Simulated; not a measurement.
## ThGe2Pd2 (I4/mmm) as a conductor: channels at the Fermi level

Aim: how many channels does ThGe2Pd2 (I4/mmm) offer at the Fermi level along one axis?

Method: plane-wave DFT, LDA, PAW files; ballistic transport by layer matching (Landauer), zero bias, in the first sound run; inputs show where later runs differ.

## (1) Starting point

It takes space group I4/mmm (No. 139, tetragonal). The conventional cell has a = 4.317 Å, b = 4.317 Å, c = 10.171 Å, α = 90.00°, β = 90.00°, γ = 90.00°. Th has 8 Ge at 3.29 Å and 8 Pd at 3.34 Å nearest. Nearest to Ge lie 1 Ge at 2.47 Å and 4 Pd at 2.52 Å and 4 Th at 3.29 Å. Nearest to Pd lie 4 Ge at 2.52 Å and 4 Pd at 3.05 Å and 4 Th at 3.34 Å. Farther neighbours are not listed.

Coordinates:

```cif
data_structure
_symmetry_space_group_name_H-M 'I4/mmm'
_symmetry_Int_Tables_number 139
_cell_length_a 4.3173
_cell_length_b 4.3173
_cell_length_c 10.1713
_cell_angle_alpha 90.000
_cell_angle_beta 90.000
_cell_angle_gamma 90.000
_cell_volume 189.58
loop_
_atom_site_label
_atom_site_type_symbol
_atom_site_symmetry_multiplicity
_atom_site_Wyckoff_symbol
_atom_site_fract_x
_atom_site_fract_y
_atom_site_fract_z
_atom_site_occupancy
Th1 Th 2 a 0.00000 0.00000 0.00000 1
Ge1 Ge 4 e 0.50000 0.50000 0.12126 1
Pd1 Pd 4 d 0.50000 0.00000 0.25000 1
```

## (2) The bulk crystal

A single point of the primitive cell comes first: the pressure and the density of states show where the cell and the Fermi level stand.

Input file input.yaml:

```yaml
crystal:
  lattice:
    - [-2.1586272782, 2.1586272782, 5.0856649163]
    - [2.1586272782, -2.1586272782, 5.0856649163]
    - [2.1586272782, 2.1586272782, -5.0856649163]
  atoms:
    - { symbol: Th, position: [0.0, 0.0, 0.0] }
    - { symbol: Ge, position: [0.62126337, 0.62126337, 0.0] }
    - { symbol: Ge, position: [0.37873663, 0.37873663, 0.0] }
    - { symbol: Pd, position: [0.25, 0.75, 0.5] }
    - { symbol: Pd, position: [0.75, 0.25, 0.5] }
hamiltonian:
  xc: lda
scf:
  occupations: { method: methfessel_paxton, width: 0.1 }
kpoints:
  mp_grid: { grid: [13, 13, 13] }
output:
  dos: { projected: false, e_range: [-8, 6], de: 0.05 }
  forces: true
  stress: true
```

The run is started by

```console
$ dft run input.yaml --threads 4 --pin off --max-ram 8192MiB --backend cpu --events-out ev --progress --plain --runs-dir out
```

Numbers of over 12 decimals in the logs are rounded to 6 here.

What it wrote:

```text
Engine: dft, x86_64-unknown-linux-gnu
Pseudopotentials: kind: paw
Pseudopotential: Th, paw, valence charge 12, recommended cutoff 420 eV (normal), Th.paw
Pseudopotential: Ge, paw, valence charge 14, recommended cutoff 420 eV (normal), Ge.paw
Pseudopotential: Pd, paw, valence charge 18, recommended cutoff 420 eV (normal), Pd.paw
Functional definition: SPW92
  exchange = slater_x
  correlation = pw_c
Crystal: 5 atoms, lattice volume = 94.790 Å³
Basis set: ecut = 420 eV, 1865 PW (Γ)
Bands: 46, of which v1, the nominal top of the filled ones, is band 38 counted from 1 (37 counted from 0)
Symmetry: 16 space group operations
Space group: I4/mmm (ITA 139), of the structure as read, at distance tolerance 4.6e-5 Å
k-points: 196 of 2197
Non-local potential: Th, projectors of the file, l = 0: 3, l = 1: 2, l = 2: 2, l = 3: 3
Non-local potential: Ge, projectors of the file, l = 0: 2, l = 1: 2, l = 2: 3, l = 3: 1
Non-local potential: Pd, projectors of the file, l = 0: 2, l = 1: 2, l = 2: 2, l = 3: 1
PAW form: soft (Blöchl's): semilocal exchange-correlation on the pseudo side does not see the compensation charge
PAW frozen core: Th, regenerated for the run's functional, and the local potential with it (the file was generated under x = pbe(κ = 0.804, μ = 0.219515), c = pbe(β = 0.066725))
PAW frozen core: Ge, regenerated for the run's functional, and the local potential with it (the file was generated under x = pbe(κ = 0.804, μ = 0.219515), c = pbe(β = 0.066725))
PAW frozen core: Pd, regenerated for the run's functional, and the local potential with it (the file was generated under x = pbe(κ = 0.804, μ = 0.219515), c = pbe(β = 0.066725))
PAW one-centre angular grid: Th, 590 points (default); XC on 64 Gauss nodes
PAW one-centre angular grid: Ge, 590 points (default); XC on 64 Gauss nodes
PAW one-centre angular grid: Pd, 590 points (default); XC on 64 Gauss nodes
Initial density: superposition of atomic densities (neutral atoms: chi_scale 0, normalization atom), corrected by the library's trained network
Initial wavefunctions: pseudopotential atomic-orbital guess
Functional: x = slater, c = lda
SCF iter   1: F=—  HF=-34997.197528 eV  |F-HF|=—  |Δ(HF+E_count)|=         —  Δρ=7.24e-3  dr2=3.77e-2  ethr=1.77e-3  ⟨swp⟩=5.4  Hψ=30529  notcnv=0
preconditioner: auto → Kerker (q_TF=auto, 2.630 Å⁻¹)  [metal: Δε(μ)=0.003 eV  Ē_g=14.086 eV  σ=0.100 eV  W_gap=0.02  n_scr=32 (ndim 8)  ℏωp=29.0 eV  f_vac=0.000  D(μ)=2.40/eV (n_scr^D=14)]
SCF iter   2: F=—  HF=-34997.190094 eV  |F-HF|=—  |Δ(HF+E_count)|=   7.43e-3  S|Δr|=    0.00e0  Δρ=3.01e-3  dr2=1.03e-2  ethr=4.96e-5  ⟨swp⟩=2.5  Hψ=16618  notcnv=0  defer=1
SCF iter   3: F=—  HF=-34997.188715 eV  |F-HF|=—  |Δ(HF+E_count)|=   1.38e-3  S|Δr|=    0.00e0  Δρ=1.68e-3  dr2=2.99e-3  ethr=1.36e-5  ⟨swp⟩=1.9  Hψ=9073  notcnv=0  defer=1
SCF iter   4: F=—  HF=-34997.188006 eV  |F-HF|=—  |Δ(HF+E_count)|=   7.10e-4  S|Δr|=    0.00e0  Δρ=5.77e-4  dr2=4.47e-4  ethr=3.93e-6  ⟨swp⟩=2.0  Hψ=11697  notcnv=0  defer=1
SCF iter   5: F=—  HF=-34997.187891 eV  |F-HF|=—  |Δ(HF+E_count)|=   1.15e-4  S|Δr|=    0.00e0  Δρ=1.21e-4  dr2=3.07e-5  ethr=5.88e-7  ⟨swp⟩=2.0  Hψ=14252  notcnv=0  defer=1
SCF iter   6: F=—  HF=-34997.187880 eV  |F-HF|=—  |Δ(HF+E_count)|=   1.06e-5  S|Δr|=    0.00e0  Δρ=3.00e-5  dr2=2.03e-6  ethr=4.05e-8  ⟨swp⟩=2.0  Hψ=14263  notcnv=0  defer=9
SCF iter   7: F=—  HF=-34997.187880 eV  |F-HF|=—  |Δ(HF+E_count)|=   5.88e-7  S|Δr|=    0.00e0  Δρ=9.27e-6  dr2=1.63e-7  ethr=2.66e-9  ⟨swp⟩=2.0  Hψ=11568  notcnv=0  defer=52
SCF iter   8: F=-34997.187880 eV  HF=-34997.187880 eV  |F-HF|=1.12e-9  |Δ(HF+E_count)|=   3.30e-8  S|Δr|=    0.00e0  Δρ=1.82e-6  dr2=3.87e-9  ethr=1.32e-10  ⟨swp⟩=8.0  Hψ=35068  notcnv=0
SCF 1 converged in 8 iterations: F = -34997.187880 eV  dr2 = 3.87e-9
  greatest PAW one-centre occupation: 0.998 electrons in one spin orbital (limit 2), on the Ge atom at site 2 (counted from 0), in its partial waves of l = 2
SCF converged after 8 iterations
Stability not checked: this state was not tested for a lower state beside it, because cold or Methfessel-Paxton smearing, or corrected tetrahedra, fill the levels in a way that the test cannot read (fill_not_monotonic; see scf.lower_state_search)
Free energy (F): -34997.187880 eV
Harris-Foulkes:  -34997.187880 eV  (|F-HF|=1.12e-9)
Internal energy: -34997.187517 eV  (E = F + TS)
E sigma→0 (E₀):  -34997.187789 eV
Entropy (-TS):   -0.000363 eV (-0.073 meV/atom)
Fermi energy:    15.899411 eV
--- Per-component energies (eV) ---
  E_band       = -532.893741
  E_kinetic    = 1478.839097
  E_local      = -9696.612803  (includes V_loc(G=0)·N_el)
  E_nonlocal   = 1449.504711
  E_hartree    = 4160.426750
  E_xc         = -874.974110
  E_vxc        = -735.704388  (∫ρ·V_xc dr)
  E_paw        = -22819.780945  (= ΣΔE_a)
  E_vpaw       = -1349.774533  (= ΣTr[D̂ρ^β])
  E_aug_tail   = 0.000849  (compensation charges beyond the density's cutoff)
  E_ewald      = -8700.010065
  E_core_change = 5.418999  (= ΣΔE_core)
  E_smearing   = -0.000363  (= −TS)
  E_closure    = 0.000000  (closes the sum)
  Σ components = -34997.187880   (vs F -34997.187880, Δ=0.00e0)
--- Forces (eV/Å), atoms counted from 1 ---
  atom   1  Th     0.00000000    -0.00000000     0.00000000
  atom   2  Ge     0.00000000    -0.00000000     0.20271939
  atom   3  Ge     0.00000000     0.00000000    -0.20271939
  atom   4  Pd     0.00000000     0.00000000     0.00000000
  atom   5  Pd     0.00000000     0.00000000     0.00000000
  max |Σ_I F_I| component: 4.16e-17 eV/Å
--- Stress (GPa, compression-positive) ---
       -6.714603       0.000000      -0.000000
        0.000000      -6.714603      -0.000000
        0.000000      -0.000000      -6.844455
  P = ⅓ Tr σ = -6.7579 GPa (-67.579 kbar)
--- Band table (eV; the first three rows and the last of 196) ---
  k-point 0: bands = [... 34 lower, 14.3125, 14.3125, 14.5387, 14.8679, 16.3012, 16.3012, 17.4287, 17.7187, ... 4 higher]
  k-point 1: bands = [... 34 lower, 13.7944, 14.5081, 14.8350, 14.8788, 15.9851, 16.4664, 17.5233, 17.7328, ... 4 higher]
  k-point 2: bands = [... 34 lower, 13.4132, 14.8136, 14.9306, 15.0956, 15.5416, 16.8315, 17.7106, 17.7742, ... 4 higher]
  k-point 195: bands = [... 34 lower, 14.5467, 15.0248, 16.0632, 16.2848, 17.1566, 17.4285, 17.4599, 17.5131, ... 4 higher]
```

Wall time 6.9 s (4 threads of Intel Xeon 6975P-C (Granite Rapids), shared host); peak memory 0.9 GiB.

This step gave:

| Property | Result |
| --- | --- |
| free energy | -34997.1879 eV |
| energy at zero smearing | -34997.1878 eV |
| Fermi energy | 15.90 eV |
| pressure | -6.758 GPa |

The density of states has structure finer than the step of the table below, so its rows give means over 0.25 eV, whole bins alone (the curve runs from -8 to 1.7 eV). Peaks (eV: height): -4.700: 6.82, -4.350: 6.63, -3.850: 12.1, -3.400: 9.91, -2.900: 11.2, -0.700: 8.28.

Cut short of the highest computed levels, where the bands run out. The density of states by energy, zero at the Fermi level; means over each step:

| energy (eV) | density of states (states/eV a cell) |
| --- | --- |
| -6.25 | 0 |
| -6.00 | 0.0495 |
| -5.75 | 0.504 |
| -5.50 | 2.11 |
| -5.25 | 4.05 |
| -5.00 | 3.61 |
| -4.75 | 4.89 |
| -4.50 | 4.13 |
| -4.25 | 5.82 |
| -4.00 | 8.85 |
| -3.75 | 10.0 |
| -3.50 | 7.47 |
| -3.25 | 7.96 |
| -3.00 | 10.2 |
| -2.75 | 8.90 |
| -2.50 | 4.94 |
| -2.25 | 2.63 |
| -2.00 | 1.74 |
| -1.75 | 2.30 |
| -1.50 | 2.60 |
| -1.25 | 2.14 |
| -1.00 | 3.21 |
| -0.75 | 5.57 |
| -0.50 | 4.32 |
| -0.25 | 2.76 |
| 0.00 | 2.37 |
| 0.25 | 2.17 |
| 0.50 | 1.79 |
| 0.75 | 1.56 |
| 1.00 | 2.40 |
| 1.25 | 3.94 |
| 1.50 | 7.34 |

The pressure of -6.8 GPa shows that this functional would shrink the cell, by an amount that the stiffness sets; the lattice is kept as given.

## (3) Current along the normal of (001)

The cell is set up so that its first two vectors span the (001) plane. A perfect crystal passes every channel, so the count of right-moving states at the Fermi level is the result. The mesh across the current, 18×18, is finer than the density's, because channels open and close sharply across the zone. Energies from -0.27 to 0.27 eV in steps of 0.036 eV cover the slope of the Fermi function at 300 K, so the program can form a conductance.

System of this step: ThGe2Pd2. It takes space group I4/mmm (No. 139, tetragonal). The conventional cell has a = 4.317 Å, b = 4.317 Å, c = 10.171 Å, α = 90.00°, β = 90.00°, γ = 90.00°. Nearest to Th lie 8 Ge at 3.29 Å and 8 Pd at 3.34 Å. Nearest to Ge lie 1 Ge at 2.47 Å and 4 Pd at 2.52 Å and 4 Th at 3.29 Å. Nearest to Pd lie 4 Ge at 2.52 Å and 4 Pd at 3.05 Å and 4 Th at 3.34 Å. built on the (0 0 1) plane. Farther neighbours are not listed.

Input file input.yaml:

```yaml
crystal:
  lattice:
    - [4.3172545564, 0.0, 0.0]
    - [0.0, 4.3172545564, 0.0]
    - [0.0, 0.0, 10.1713298326]
  atoms:
    - { symbol: Th, position: [0.0, 0.0, 0.0] }
    - { symbol: Ge, position: [0.5, 0.5, 0.12126337] }
    - { symbol: Pd, position: [0.5, 0.0, 0.25] }
    - { symbol: Pd, position: [0.0, 0.5, 0.25] }
    - { symbol: Ge, position: [0.0, 0.0, 0.37873663] }
    - { symbol: Th, position: [0.5, 0.5, 0.5] }
    - { symbol: Ge, position: [0.0, 0.0, 0.62126337] }
    - { symbol: Pd, position: [0.5, 0.0, 0.75] }
    - { symbol: Pd, position: [0.0, 0.5, 0.75] }
    - { symbol: Ge, position: [0.5, 0.5, 0.87873663] }
hamiltonian:
  xc: lda
scf:
  occupations: { method: methfessel_paxton, width: 0.1 }
kpoints:
  mp_grid: { grid: [9, 9, 4] }
output:
  transmission:
    leads: [[0, 0]]
    kmesh: [18, 18]
    e_range: [-0.27, 0.27]
    de: 0.036
```

What it wrote:

```text
[...]
Crystal: 10 atoms, lattice volume = 189.580 Å³
Basis set: ecut = 420 eV, 3729 PW (Γ)
Bands: 92, of which v1, the nominal top of the filled ones, is band 76 counted from 1 (75 counted from 0)
Symmetry: 32 space group operations
[...]
k-points: 45 of 324
[...]
SCF iter   1: F=—  HF=-69994.402122 eV  |F-HF|=—  |Δ(HF+E_count)|=         —  Δρ=7.25e-3  dr2=7.60e-2  ethr=1.77e-3  ⟨swp⟩=5.7  Hψ=14018  notcnv=0
[...]
SCF iter   8: F=-69994.382637 eV  HF=-69994.382637 eV  |F-HF|=5.76e-9  |Δ(HF+E_count)|=   8.15e-8  S|Δr|=    0.00e0  Δρ=1.63e-6  dr2=6.91e-9  ethr=6.58e-11  ⟨swp⟩=7.0  Hψ=11532  notcnv=0
SCF 1 converged in 8 iterations: F = -69994.382637 eV  dr2 = 6.91e-9
[...]
transmission: 102 of 935 steps passed
transmission: 187 of 935 steps passed
[...]
transmission: 935 of 935 steps passed
SCF converged after 8 iterations
[...]
Free energy (F): -69994.382637 eV
[...]
Internal energy: -69994.384351 eV  (E = F + TS)
E sigma→0 (E₀):  -69994.383065 eV
Entropy (-TS):   0.001714 eV (0.171 meV/atom)
Fermi energy:    15.892650 eV
Step filling:    the computed levels leave a gap of 0.0310 eV = 0.3 smearing widths at the electron count; against every level under it full and every level over it empty, smearing changes F+E_penalty+E_count by +0.557 meV and its σ→0 estimate by +0.129 meV
[...]
--- Band table (eV; the first three rows and the last of 45) ---
  k-point 0: bands = [... 72 lower, 14.8364, 14.8668, 16.0060, 16.1915, 16.3003, 16.3003, 17.2141, 17.4189, ... 12 higher]
  k-point 1: bands = [... 72 lower, 14.7402, 15.0879, 15.3485, 15.9994, 16.4804, 16.4804, 17.2683, 17.3295, ... 12 higher]
  k-point 2: bands = [... 72 lower, 14.5377, 14.5377, 15.5567, 15.5567, 16.9052, 16.9052, 16.9052, 16.9052, ... 12 higher]
  k-point 44: bands = [... 72 lower, 14.5466, 14.5466, 15.2057, 15.2057, 15.2941, 15.2941, 17.2393, 17.2393, ... 12 higher]
--- Transmission ---
  basis      : 169 plane waves across, 17 finite elements along
  points     : 55, standing for a mesh of 18 x 18
  filling    : by the input's occupations and mesh, since the crystals that have channels conduct as metals do. If one of these is a semiconductor, that mesh has misplaced its level
  energies   : 16 from -0.270000 to 0.270000 eV about the Fermi level, 0.036000 eV apart; the leads are filled to 0.000000 eV, and channels, transmission and decay are at 0.018000 eV
  crystal 0  : Ge4Pd4Th2, at the sites [0, 0], period 10.1713 Å: whole cells are its period
    offset         : up to 0.0000 Å between an atom of the period and one for which it stands
    filled         : 6.3 meV under the level at which it is neutral
    channels       : 1.685185e0 a spin
    conductance    : 7.0238e14 S/m² at 300 K; may be off by some 0.0 % by where its bands' edges are placed, 8.4 % from the k-mesh, 0.2 % from the distance to neutral
    slowest decay  : 0.0159 /Å at (0.5000, 0.2222)
```

The job ended after 3.8 min (4 threads; peak memory 1 GiB; 9.9 min of CPU time).

Numbers from this step:

- free energy: -69994.3826 eV
- energy at zero smearing: -69994.3831 eV
- Fermi energy: 15.89 eV
- cell area: 18.64 Å²
- ballistic conductance of the lead: 7.02e14 S/m²
- estimated errors of the lead's conductance: 0, 8.4, 0.2 % (band edges, k-mesh, distance from neutral)
- lead conductance per cell: 1.690 G₀

Per spin. The open channels, zone mean, lead by energy, zero at the Fermi level:

| energy (eV) | open channels, zone mean, lead |
| --- | --- |
| -0.270 | 1.71 |
| -0.234 | 1.76 |
| -0.198 | 1.76 |
| -0.162 | 1.81 |
| -0.126 | 1.73 |
| -0.090 | 1.62 |
| -0.054 | 1.71 |
| -0.018 | 1.71 |
| 0.018 | 1.69 |
| 0.054 | 1.61 |
| 0.090 | 1.65 |
| 0.126 | 1.74 |
| 0.162 | 1.53 |
| 0.198 | 1.45 |
| 0.234 | 1.41 |
| 0.270 | 1.44 |

Open channels over k1 and k2. At -0.0180 eV from the Fermi level (the log's summary may quote the solved energy on the other side of it).

Ten even steps from '_' (0.00) to '@' (3.00):
```
__________--**************--________
________**--**************--**______
______**----@@----------@@----**____
____**----**@@@@@@**@@@@@@**----**__
__------****@@@@@@@@@@@@@@****------
******@@@@@@@@@@@@**@@@@@@@@@@@@****
******--@@@@@@@@******@@@@@@@@--****
******--@@@@@@**********@@@@@@--****
******--**@@**************@@**--****
******--@@@@@@**********@@@@@@--****
******--@@@@@@@@******@@@@@@@@--****
******@@@@@@@@@@@@**@@@@@@@@@@@@****
__------****@@@@@@@@@@@@@@****------
____**----**@@@@@@**@@@@@@**----**__
______**----@@----------@@----**____
________**--**************--**______
__________--**************--________
____________**************__________
```
Columns: k1 (b1) from -0.5 to 0.444; rows upwards: k2 (b2) from -0.5 to 0.444.

K parallel (0, 0); listed up to 1.5 Å⁻¹. Im kz of the slowest decaying states against energy, zero at the Fermi level:

| energy (eV) | decay 1 (Å⁻¹) | decay 2 (Å⁻¹) | decay 3 (Å⁻¹) | decay 4 (Å⁻¹) |
| --- | --- | --- | --- | --- |
| -0.270 | 0.258 | 0.337 | 0.376 | 0.703 |
| -0.234 | 0.252 | 0.342 | 0.377 | 0.701 |
| -0.198 | 0.247 | 0.347 | 0.378 | 0.700 |
| -0.162 | 0.241 | 0.351 | 0.378 | 0.698 |
| -0.126 | 0.235 | 0.355 | 0.379 | 0.696 |
| -0.090 | 0.228 | 0.359 | 0.379 | 0.695 |
| -0.054 | 0.221 | 0.363 | 0.380 | 0.693 |
| -0.018 | 0.213 | 0.366 | 0.380 | 0.691 |
| 0.018 | 0.206 | 0.370 | 0.381 | 0.689 |
| 0.054 | 0.197 | 0.373 | 0.381 | 0.687 |
| 0.090 | 0.188 | 0.376 | 0.382 | 0.685 |
| 0.126 | 0.0175 | 0.178 | 0.379 | 0.382 |
| 0.162 | 0.0338 | 0.167 | 0.382 | 0.382 |
| 0.198 | 0.0441 | 0.156 | 0.383 | 0.385 |
| 0.234 | 0.0520 | 0.142 | 0.383 | 0.388 |
| 0.270 | 0.0585 | 0.128 | 0.383 | 0.390 |

The program's largest error estimate for it is 8.4 %, from the k-mesh.

By hand: G/A = G0 N/A = 7.748×10⁻⁵ S × 1.690 / 18.64×10⁻²⁰ m² = 0.702×10¹⁵ S/m², with N the thermal mean of the channels per spin.

(Continued in part 2 of 2.)

[Logs are printed without paths, hosts, clocks, repeated set-up lines and the standing remarks that a program may print on its own settings, such as how far it seeks lower states.]

[Hosts, paths, dates, database ids (printed as entryN), source tags and the programs' standing remarks are cut or masked in the printed files.]
